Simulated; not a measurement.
**Bands by layer and vacuum level of trilayer GeS**

How far below the vacuum do the levels of trilayer GeS lie, and where along the normal do they sit?

Method: DFT, PBEsol, plane-wave PAW, default files, scalar-relativistic.

**1. The starting structure**

The cell holds 12 atoms: 6 Ge and 6 S. Its edges and angles: a = 3.646 Å, b = 4.299 Å, c = 28.162 Å, α = 90.0°, β = 90.0°, γ = 90.0°. It derives from GeS. How the cell was made: sheets cut from a layered crystal; 3 sheets; fields of 0 to 0.4 V/Å follow. Regions: L1, 2 atoms (1 S and 1 Ge); L2, 2 atoms (1 Ge and 1 S); L3, 2 atoms (1 S and 1 Ge); mid, 2 atoms (1 S and 1 Ge); rest, 4 atoms (2 Ge and 2 S). Vacuum lies along c.

**2. Relaxation**

Levels and vacuum steps follow bond lengths, so the atoms are relaxed first. A dispersion term is on, which sets the spacing of the sheets.

The input, input.yaml:

```yaml
crystal:
  lattice:
    - [3.646, 0.0, 0.0]
    - [0.0, 4.299, 0.0]
    - [0.0, 0.0, 28.1620398]
  atoms:
    - { symbol: Ge, position: [0.75, 0.6277, 0.733684064] }
    - { symbol: S, position: [0.25, 0.9977, 0.723114503] }
    - { symbol: S, position: [0.75, 0.4977, 0.649053141] }
    - { symbol: Ge, position: [0.25, 0.1277, 0.63848358] }
    - { symbol: Ge, position: [0.75, 0.8723, 0.547600242] }
    - { symbol: S, position: [0.25, 0.5023, 0.537030681] }
    - { symbol: S, position: [0.75, 0.0023, 0.462969319] }
    - { symbol: Ge, position: [0.25, 0.3723, 0.452399758] }
    - { symbol: Ge, position: [0.75, 0.6277, 0.36151642] }
    - { symbol: S, position: [0.25, 0.9977, 0.350946859] }
    - { symbol: S, position: [0.75, 0.4977, 0.276885497] }
    - { symbol: Ge, position: [0.25, 0.1277, 0.266315936] }
kpoints:
  mp_grid: { grid: [6, 6, 1] }
scf:
  occupations: { method: fermi_dirac, width: 0.02 }
  n_extra_bands: 11
hamiltonian:
  xc: pbesol
  pseudopotentials: { kind: paw }
  dispersion: d3bj
output:
  forces: true
  write_potential: true
  volumetric_format: []
relax:
  f_tol: 0.03
  max_steps: 45
```

Started as:

```sh
> dft run input.yaml --threads 4 --pin off --max-ram 11264MiB --backend cpu --events-out ev --progress --plain --runs-dir out
```

Numbers of over 12 decimals in the logs are rounded to 6 here.

Output:

```text
scf.n_extra_bands = 11 over 60 filled bands (N_el = 120.0): the run solves 71 bands
Engine: dft, x86_64-unknown-linux-gnu
Pseudopotentials: kind: paw
Pseudopotential: Ge, paw, valence charge 14, recommended cutoff 420 eV (normal), Ge.paw
Pseudopotential: S, paw, valence charge 6, recommended cutoff 420 eV (normal), S.paw
Functional definition: PBEsol
  exchange = pbesol_x
  correlation = pbesol_c
Crystal: 12 atoms, lattice volume = 441.416 Å³
Basis set: ecut = 420 eV, 8617 PW (Γ), exchange–correlation on 50×60×384 points (8 copies of the dense FFT grid, shifted against one another)
Bands: 71, of which v1, the nominal top of the filled ones, is band 60 counted from 1 (59 counted from 0)
Symmetry: 4 space group operations
Space group: Pmn21 (ITA 31), of the structure as read, at distance tolerance 7.6e-5 Å
k-points: 16 of 36 (time reversal used)
Non-local potential: Ge, projectors of the file, l = 0: 2, l = 1: 2, l = 2: 3, l = 3: 1
Non-local potential: S, projectors of the file, l = 0: 2, l = 1: 2, l = 2: 2
PAW form: soft (Blöchl's): semilocal exchange-correlation on the pseudo side does not see the compensation charge
PAW frozen core: Ge, regenerated for the run's functional, and the local potential with it (the file was generated under x = pbe(κ = 0.804, μ = 0.219515), c = pbe(β = 0.066725))
PAW frozen core: S, regenerated for the run's functional, and the local potential with it (the file was generated under x = pbe(κ = 0.804, μ = 0.219515), c = pbe(β = 0.066725))
PAW one-centre angular grid: Ge, 590 points (default); XC on 64 Gauss nodes
PAW one-centre angular grid: S, 110 points (default); XC on 64 Gauss nodes
Initial density: superposition of atomic densities (neutral atoms: chi_scale 0, normalization atom), corrected by the library's trained network
Initial wavefunctions: pseudopotential atomic-orbital guess
Functional: x = pbesol(κ = 0.804, μ = 0.123457), c = pbesol(β = 0.046)
SCF iter   1: F=—  HF=-30836.515373 eV  |F-HF|=—  |Δ(HF+E_count)|=         —  Δρ=3.93e-3  dr2=1.48e-1  ethr=1.77e-3  ⟨swp⟩=6.9  Hψ=4362  notcnv=0  defer=2
preconditioner: auto → Resta (q_TF=auto, 2.196 Å⁻¹)  ε∞=2.2  [insulator: Δε(μ)=1.115 eV  Ē_g=17.970 eV  σ=0.020 eV  W_gap=1.00  n_scr=74 (ndim 8)  ℏωp=19.4 eV  f_vac=0.420  D(μ)=0.00/eV (n_scr^D=0)  ε∞_Penn≈2.2  vacuum switching on, ρ_ref=2.3e-2 e/Å³]
SCF iter   2: F=—  HF=-30836.485419 eV  |F-HF|=—  |Δ(HF+E_count)|=   3.00e-2  Δρ=1.31e-3  dr2=5.90e-2  ethr=1.24e-4  ⟨swp⟩=3.0  Hψ=1849  notcnv=0  defer=77
SCF iter   3: F=—  HF=-30836.482986 eV  |F-HF|=—  |Δ(HF+E_count)|=   2.43e-3  Δρ=9.01e-4  dr2=3.12e-2  ethr=4.92e-5  ⟨swp⟩=3.1  Hψ=1470  notcnv=0  defer=77
SCF iter   4: F=—  HF=-30836.480455 eV  |F-HF|=—  |Δ(HF+E_count)|=   2.53e-3  Δρ=4.94e-4  dr2=4.37e-3  ethr=2.60e-5  ⟨swp⟩=2.0  Hψ=1255  notcnv=0  defer=77
SCF iter   5: F=—  HF=-30836.480400 eV  |F-HF|=—  |Δ(HF+E_count)|=   5.51e-5  Δρ=1.60e-4  dr2=2.80e-4  ethr=3.64e-6  ⟨swp⟩=1.8  Hψ=1261  notcnv=0  defer=77
SCF iter   6: F=-30836.480398 eV  HF=-30836.480396 eV  |F-HF|=2.18e-6  |Δ(HF+E_count)|=   4.26e-6  Δρ=3.31e-5  dr2=4.47e-6  ethr=1.87e-8  ⟨swp⟩=10.1  Hψ=9559  notcnv=0
WARN: dispersion: an atom stands within reach of a switch of its C6 between two reference coordination numbers of its element: through that C6 alone, e_disp changes by 0.025 eV or more while the distances to its neighbours run over a stretch of 0.05 Å that contains this geometry (sites counted from 0 in the run's list of atoms or, in a supercell that it derives, in that cell's: here a list of 12) — site 3 (Ge): coordination number 3.471 (about 3.26 to 3.68 with every neighbour 0.05 Å farther or nearer), switch near 3.408 between the references 3.897 (weight 0.62) and 2.919 (weight 0.38), e_disp changing by some 0.03 eV; [rest of the remark cut]
SCF 1 converged in 6 iterations: F = -30836.480398 eV  dr2 = 4.47e-6
  greatest PAW one-centre occupation: 0.998 electrons in one spin orbital (limit 2), on the Ge atom at site 7 (counted from 0), in its partial waves of l = 2
relax step   1: F+E_penalty+E_count = -30836.48039824 eV  Δ(F+E_penalty+E_count) = +0.000e0 eV  max|allowed force component| = 3.062e-1 eV/Å  Δτ_max = 0.0000 Å  (6 SCF iters, dr2 threshold 2.25e-5 eV, accepted)
Initial density: handed on by an earlier stage of this run
Initial wavefunctions: those handed on with the density
iter 1 solved again at ethr=1.06e-4 eV; its pass at ethr=3.10e-3 eV (dr2=1.28e-1 eV) is discarded
SCF iter   1: F=—  HF=-30836.531888 eV  |F-HF|=—  |Δ(HF+E_count)|=         —  Δρ=6.88e-3  dr2=1.29e-1  ethr=1.06e-4  ⟨swp⟩=2.0  Hψ=4232  notcnv=0  defer=86
preconditioner: auto → Resta (q_TF=auto, 2.196 Å⁻¹)  ε∞=2.1  [insulator: Δε(μ)=1.327 eV  Ē_g=18.057 eV  σ=0.020 eV  W_gap=1.00  n_scr=74 (ndim 8)  ℏωp=19.4 eV  f_vac=0.433  D(μ)=0.00/eV (n_scr^D=0)  ε∞_Penn≈2.1  vacuum switching on, ρ_ref=2.4e-2 e/Å³]
SCF iter   2: F=—  HF=-30836.516395 eV  |F-HF|=—  |Δ(HF+E_count)|=   1.55e-2  Δρ=3.53e-3  dr2=4.20e-2  ethr=1.06e-4  ⟨swp⟩=2.1  Hψ=1339  notcnv=0  defer=86
SCF iter   3: F=—  HF=-30836.523583 eV  |F-HF|=—  |Δ(HF+E_count)|=   7.19e-3  Δρ=1.85e-3  dr2=1.16e-1  ethr=3.50e-5  ⟨swp⟩=3.6  Hψ=1551  notcnv=0  defer=86  recentre
SCF iter   4: F=—  HF=-30836.512642 eV  |F-HF|=—  |Δ(HF+E_count)|=   1.09e-2  Δρ=2.97e-4  dr2=7.41e-4  ethr=3.50e-5  ⟨swp⟩=2.9  Hψ=1516  notcnv=0  defer=86
SCF iter   5: F=—  HF=-30836.512580 eV  |F-HF|=—  |Δ(HF+E_count)|=   6.24e-5  Δρ=1.11e-4  dr2=6.07e-5  ethr=6.18e-7  ⟨swp⟩=2.0  Hψ=1779  notcnv=0  defer=86
SCF iter   6: F=—  HF=-30836.512588 eV  |F-HF|=—  |Δ(HF+E_count)|=   8.52e-6  Δρ=3.67e-5  dr2=8.33e-6  ethr=5.06e-8  ⟨swp⟩=2.0  Hψ=1412  notcnv=0  defer=86
SCF iter   7: F=-30836.512589 eV  HF=-30836.512590 eV  |F-HF|=2.57e-7  |Δ(HF+E_count)|=   1.50e-6  Δρ=1.18e-5  dr2=1.10e-6  ethr=4.88e-9  ⟨swp⟩=10.6  Hψ=9831  notcnv=0
WARN: dispersion: an atom stands within reach of a switch of its C6 between two reference coordination numbers of its element: through that C6 alone, e_disp changes by 0.025 eV or more while the distances to its neighbours run over a stretch of 0.05 Å that contains this geometry (sites counted from 0 in the run's list of atoms or, in a supercell that it derives, in that cell's: here a list of 12) — site 3 (Ge): coordination number 3.646 (about 3.41 to 3.89 with every neighbour 0.05 Å farther or nearer), switch near 3.408 between the references 3.897 (weight 0.87) and 2.919 (weight 0.13), e_disp changing by some 0.03 eV; [rest of the remark cut]
SCF 2 converged in 7 iterations: F = -30836.512589 eV  dr2 = 1.10e-6
  greatest PAW one-centre occupation: 0.999 electrons in one spin orbital (limit 2), on the Ge atom at site 4 (counted from 0), in its partial waves of l = 2
relax step   2: F+E_penalty+E_count = -30836.51258946 eV  Δ(F+E_penalty+E_count) = -3.219e-2 eV  max|allowed force component| = 1.036e-1 eV/Å  Δτ_max = 0.1943 Å  (7 SCF iters, dr2 threshold 5.86e-6 eV, accepted)
SCF iter   1: F=—  HF=-30836.527848 eV  |F-HF|=—  |Δ(HF+E_count)|=         —  Δρ=4.74e-3  dr2=5.94e-2  ethr=5.17e-4  ⟨swp⟩=5.0  Hψ=3227  notcnv=0  defer=79
preconditioner: auto → Resta (q_TF=auto, 2.196 Å⁻¹)  ε∞=2.2  [insulator: Δε(μ)=1.256 eV  Ē_g=18.031 eV  σ=0.020 eV  W_gap=1.00  n_scr=74 (ndim 8)  ℏωp=19.4 eV  f_vac=0.439  D(μ)=0.00/eV (n_scr^D=0)  ε∞_Penn≈2.2  vacuum switching on, ρ_ref=2.4e-2 e/Å³]
SCF iter   2: F=—  HF=-30836.518656 eV  |F-HF|=—  |Δ(HF+E_count)|=   9.19e-3  Δρ=2.46e-3  dr2=1.64e-2  ethr=4.95e-5  ⟨swp⟩=2.0  Hψ=1432  notcnv=0  defer=79
SCF iter   3: F=—  HF=-30836.523577 eV  |F-HF|=—  |Δ(HF+E_count)|=   4.92e-3  Δρ=1.09e-3  dr2=6.75e-2  ethr=1.37e-5  ⟨swp⟩=3.4  Hψ=1674  notcnv=0  defer=79  recentre
SCF iter   4: F=—  HF=-30836.517092 eV  |F-HF|=—  |Δ(HF+E_count)|=   6.49e-3  Δρ=2.42e-4  dr2=6.92e-4  ethr=1.37e-5  ⟨swp⟩=3.0  Hψ=1494  notcnv=0  defer=79
SCF iter   5: F=—  HF=-30836.517037 eV  |F-HF|=—  |Δ(HF+E_count)|=   5.45e-5  Δρ=8.26e-5  dr2=2.62e-5  ethr=5.77e-7  ⟨swp⟩=1.8  Hψ=1422  notcnv=0  defer=79
SCF iter   6: F=—  HF=-30836.517080 eV  |F-HF|=—  |Δ(HF+E_count)|=   4.30e-5  Δρ=2.25e-5  dr2=2.14e-6  ethr=2.18e-8  ⟨swp⟩=2.1  Hψ=1618  notcnv=0  defer=79
SCF iter   7: F=—  HF=-30836.517081 eV  |F-HF|=—  |Δ(HF+E_count)|=   7.45e-7  Δρ=7.86e-6  dr2=7.41e-7  ethr=1.78e-9  ⟨swp⟩=2.4  Hψ=1847  notcnv=0  defer=79
SCF iter   8: F=-30836.517081 eV  HF=-30836.517081 eV  |F-HF|=7.53e-10  |Δ(HF+E_count)|=  7.28e-11  Δρ=2.41e-6  dr2=3.49e-8  ethr=8.33e-11  ⟨swp⟩=7.9  Hψ=8254  notcnv=0
SCF 3 converged in 8 iterations: F = -30836.517081 eV  dr2 = 3.49e-8
relax step   3: F+E_penalty+E_count = -30836.51708123 eV  Δ(F+E_penalty+E_count) = -4.492e-3 eV  max|allowed force component| = 1.199e-1 eV/Å  Δτ_max = 0.1083 Å  (8 SCF iters, accepted)
[...]
relax step   4: F+E_penalty+E_count = -30836.52340863 eV  Δ(F+E_penalty+E_count) = -6.327e-3 eV  max|allowed force component| = 4.164e-2 eV/Å  Δτ_max = 0.0386 Å  (6 SCF iters, dr2 threshold 1.65e-6 eV, accepted)
SCF iter   1: F=—  HF=-30836.524645 eV  |F-HF|=—  |Δ(HF+E_count)|=         —  Δρ=5.95e-4  dr2=1.72e-3  ethr=8.11e-6  ⟨swp⟩=4.0  Hψ=2746  notcnv=0  defer=83
preconditioner: auto → Resta (q_TF=auto, 2.196 Å⁻¹)  ε∞=2.2  [insulator: Δε(μ)=1.305 eV  Ē_g=18.045 eV  σ=0.020 eV  W_gap=1.00  n_scr=74 (ndim 8)  ℏωp=19.4 eV  f_vac=0.438  D(μ)=0.00/eV (n_scr^D=0)  ε∞_Penn≈2.2  vacuum switching on, ρ_ref=2.4e-2 e/Å³]
SCF iter   2: F=—  HF=-30836.524589 eV  |F-HF|=—  |Δ(HF+E_count)|=   5.68e-5  Δρ=2.98e-4  dr2=1.86e-3  ethr=1.43e-6  ⟨swp⟩=2.0  Hψ=1466  notcnv=0  defer=83
SCF iter   3: F=—  HF=-30836.524463 eV  |F-HF|=—  |Δ(HF+E_count)|=   1.25e-4  Δρ=2.52e-4  dr2=6.58e-4  ethr=1.43e-6  ⟨swp⟩=2.0  Hψ=1275  notcnv=0  defer=83
SCF iter   4: F=—  HF=-30836.524409 eV  |F-HF|=—  |Δ(HF+E_count)|=   5.47e-5  Δρ=1.11e-4  dr2=1.12e-4  ethr=5.48e-7  ⟨swp⟩=1.9  Hψ=1126  notcnv=0  defer=83
SCF iter   5: F=—  HF=-30836.524398 eV  |F-HF|=—  |Δ(HF+E_count)|=   1.07e-5  Δρ=2.76e-5  dr2=6.36e-6  ethr=9.35e-8  ⟨swp⟩=2.0  Hψ=1231  notcnv=0  defer=83
SCF iter   6: F=—  HF=-30836.524544 eV  |F-HF|=—  |Δ(HF+E_count)|=   1.46e-4  Δρ=4.52e-6  dr2=1.92e-7  ethr=5.30e-9  ⟨swp⟩=2.0  Hψ=1443  notcnv=0  defer=83
SCF iter   7: F=-30836.524544 eV  HF=-30836.524544 eV  |F-HF|=6.00e-9  |Δ(HF+E_count)|=   1.42e-8  Δρ=1.23e-6  dr2=6.07e-9  ethr=8.33e-11  ⟨swp⟩=9.1  Hψ=7894  notcnv=0
SCF 5 converged in 7 iterations: F = -30836.524544 eV  dr2 = 6.07e-9
  greatest PAW one-centre occupation: 0.999 electrons in one spin orbital (limit 2), on the Ge atom at site 7 (counted from 0), in its partial waves of l = 2
relax step   5: F+E_penalty+E_count = -30836.52454385 eV  Δ(F+E_penalty+E_count) = -1.135e-3 eV  max|allowed force component| = 1.159e-2 eV/Å  Δτ_max = 0.0152 Å  (7 SCF iters, accepted)
NSCF: frozen V_eff on 16 k-points
the band table was solved once a step of the walk had ended and its energy, with any forces and stress, was formed, with the checks that follow a solve (5553 applications of the Hamiltonian). They found nothing against the state; the energy, forces and stress were not computed again (output.eigenvalues in the input reference)
SCF converged after 7 iterations
Free energy (F): -30836.524544 eV
Harris-Foulkes:  -30836.524544 eV  (|F-HF|=6.00e-9)
Internal energy: -30836.524544 eV  (E = F + TS)
E sigma→0 (E₀):  -30836.524544 eV
Fermi energy:    2.591296 eV
--- Per-component energies (eV) ---
  E_band       = -1565.787789
  E_kinetic    = 1297.199832
  E_local      = -102138.083320  (includes V_loc(G=0)·N_el)
  E_nonlocal   = 2669.538812
  E_hartree    = 49686.184351
  E_xc         = -1024.575632
  E_vxc        = -908.839051  (∫ρ·V_xc dr)
  E_paw        = -15351.945816  (= ΣΔE_a)
  E_vpaw       = -1857.968900  (= ΣTr[D̂ρ^β])
  E_aug_tail   = 0.001794  (compensation charges beyond the density's cutoff)
  E_ewald      = 34022.142998
  E_disp       = -2.866877  (pairwise vdW)
  E_core_change = 5.879313  (= ΣΔE_core)
  E_smearing   = -0.000000  (= −TS)
  E_closure    = -0.000000  (closes the sum)
  Σ components = -30836.524544   (vs F -30836.524544, Δ=0.00e0)
--- Forces (eV/Å), atoms counted from 1 ---
  atom   1  Ge    -0.00000000     0.00707974    -0.01042707
  atom   2  S      0.00000000    -0.00387200     0.00525638
  atom   3  S      0.00000000     0.00048397     0.01158713
  atom   4  Ge    -0.00000000    -0.00319774    -0.01103819
  atom   5  Ge     0.00000000     0.00100653    -0.00284437
  atom   6  S     -0.00000000    -0.00149662    -0.00542282
  atom   7  S     -0.00000000    -0.00149662     0.00542282
  atom   8  Ge     0.00000000     0.00100653     0.00284437
  atom   9  Ge    -0.00000000    -0.00319774     0.01103819
  atom  10  S      0.00000000     0.00048397    -0.01158713
  atom  11  S      0.00000000    -0.00387200    -0.00525638
  atom  12  Ge    -0.00000000     0.00707974     0.01042707
  max |Σ_I F_I| component: 7.77e-6 eV/Å
--- Band table (eV; the first three rows and the last of 16) ---
  k-point 0: bands = [... 56 lower, 0.7310, 1.1907, 1.6587, 1.9293, 3.4537, 4.2727, 4.4578, 4.4890, ... 7 higher]
  k-point 1: bands = [... 56 lower, 0.9248, 1.1472, 1.4890, 1.7941, 3.5633, 4.2809, 4.5393, 4.6440, ... 7 higher]
  k-point 2: bands = [... 56 lower, 1.4156, 1.5770, 1.7748, 1.9353, 3.5559, 3.8713, 4.0498, 4.1704, ... 7 higher]
  k-point 15: bands = [... 56 lower, 0.6004, 0.6004, 0.7311, 0.7311, 5.0545, 5.0545, 5.1434, 5.1434, ... 7 higher]
--- Relaxed structure (5 steps of the walk, 5 accepted, 0 SCFs on fresh bases) ---
  F+E_penalty+E_count = -30836.52454385 eV   max|allowed force component| = 1.159e-2 eV/Å
  atoms:
    - { symbol: Ge, position: [0.750000, 0.621830, 0.723958] }
    - { symbol: S, position: [0.250000, 0.998705, 0.715576] }
    - { symbol: S, position: [0.750000, 0.501675, 0.640813] }
    - { symbol: Ge, position: [0.250000, 0.126308, 0.631580] }
    - { symbol: Ge, position: [0.750000, 0.872953, 0.547607] }
    - { symbol: S, position: [0.250000, 0.503929, 0.536630] }
    - { symbol: S, position: [0.750000, 0.00392862, 0.463370] }
    - { symbol: Ge, position: [0.250000, 0.372953, 0.452393] }
    - { symbol: Ge, position: [0.750000, 0.626308, 0.368420] }
    - { symbol: S, position: [0.250000, 1.001675, 0.359187] }
    - { symbol: S, position: [0.750000, 0.498705, 0.284424] }
    - { symbol: Ge, position: [0.250000, 0.121830, 0.276042] }
```

It took 1.8 min on 4 threads of Intel Xeon at 2.50GHz (Skylake/Cascade Lake), shared host; peak memory 1.1 GiB; 5.3 min of CPU time.

Relaxation path:

```
step  energy less that of the first step (eV)  largest force component (eV/Å)
   1                                   0.0000                          0.3062
   2                                  -0.0322                          0.1036
   3                                  -0.0367                          0.1199
   4                                  -0.0430                          0.0416
   5                                  -0.0441                          0.0116
```

Forces are held to the 4 operations that the run works with; a distortion that breaks them can't arise in this run.

The atoms that moved most (Å):

| atom | dx | dy | dz | length |
| --- | --- | --- | --- | --- |
| Ge12 | 0.000 | -0.025 | 0.274 | 0.275 |
| Ge1 | 0.000 | -0.025 | -0.274 | 0.275 |
| S3 | 0.000 | 0.017 | -0.232 | 0.233 |
| S10 | 0.000 | 0.017 | 0.232 | 0.233 |
| S11 | 0.000 | 0.004 | 0.212 | 0.212 |
| S2 | 0.000 | 0.004 | -0.212 | 0.212 |
| Ge4 | 0.000 | -0.006 | -0.194 | 0.195 |
| Ge9 | 0.000 | -0.006 | 0.194 | 0.195 |

The relaxed structure:

```cif
data_structure
_symmetry_space_group_name_H-M 'P 1'
_symmetry_Int_Tables_number 1
_cell_length_a 3.6460
_cell_length_b 4.2990
_cell_length_c 28.1620
_cell_angle_alpha 90.000
_cell_angle_beta 90.000
_cell_angle_gamma 90.000
_cell_volume 441.42
loop_
_atom_site_label
_atom_site_type_symbol
_atom_site_fract_x
_atom_site_fract_y
_atom_site_fract_z
_atom_site_occupancy
Ge1 Ge 0.75000 0.62183 0.72396 1
S2 S 0.25000 0.99871 0.71558 1
S3 S 0.75000 0.50168 0.64081 1
Ge4 Ge 0.25000 0.12631 0.63158 1
Ge5 Ge 0.75000 0.87295 0.54761 1
S6 S 0.25000 0.50393 0.53663 1
S7 S 0.75000 0.00393 0.46337 1
Ge8 Ge 0.25000 0.37295 0.45239 1
Ge9 Ge 0.75000 0.62631 0.36842 1
S10 S 0.25000 0.00168 0.35919 1
S11 S 0.75000 0.49871 0.28442 1
Ge12 Ge 0.25000 0.12183 0.27604 1
```

A gap read on the k-mesh alone can miss the band edges.

Numbers from this step:

| Property | Result |
| --- | --- |
| free energy | -30836.5245 eV |
| Fermi energy | 2.591 eV |
| symmetry operations | 4 |
| gap on the k-mesh | 1.305 eV |
| ionisation potential, upper face | 4.966 eV |
| upper vacuum level less the lowest empty level (Kohn–Sham affinity) | 3.661 eV |
| ionisation potential, lower face | 4.966 eV |

The relaxation ends 3.7 meV an atom lower, with a largest force component of 0.012 eV/Å.

[end of part 1 of 5]

[Logs are printed without paths, hosts, clocks, repeated set-up lines and the standing remarks that a program may print on its own settings, such as how far it seeks lower states.]

[Hosts, paths, dates, database ids (printed as entryN), source tags and the programs' standing remarks are cut or masked in the printed files.]

[Maps of the electrostatic potential energy from the program leave out the sawtooth potential of an applied field or a dipole correction, so their vacuum need not be flat; work functions include it.]
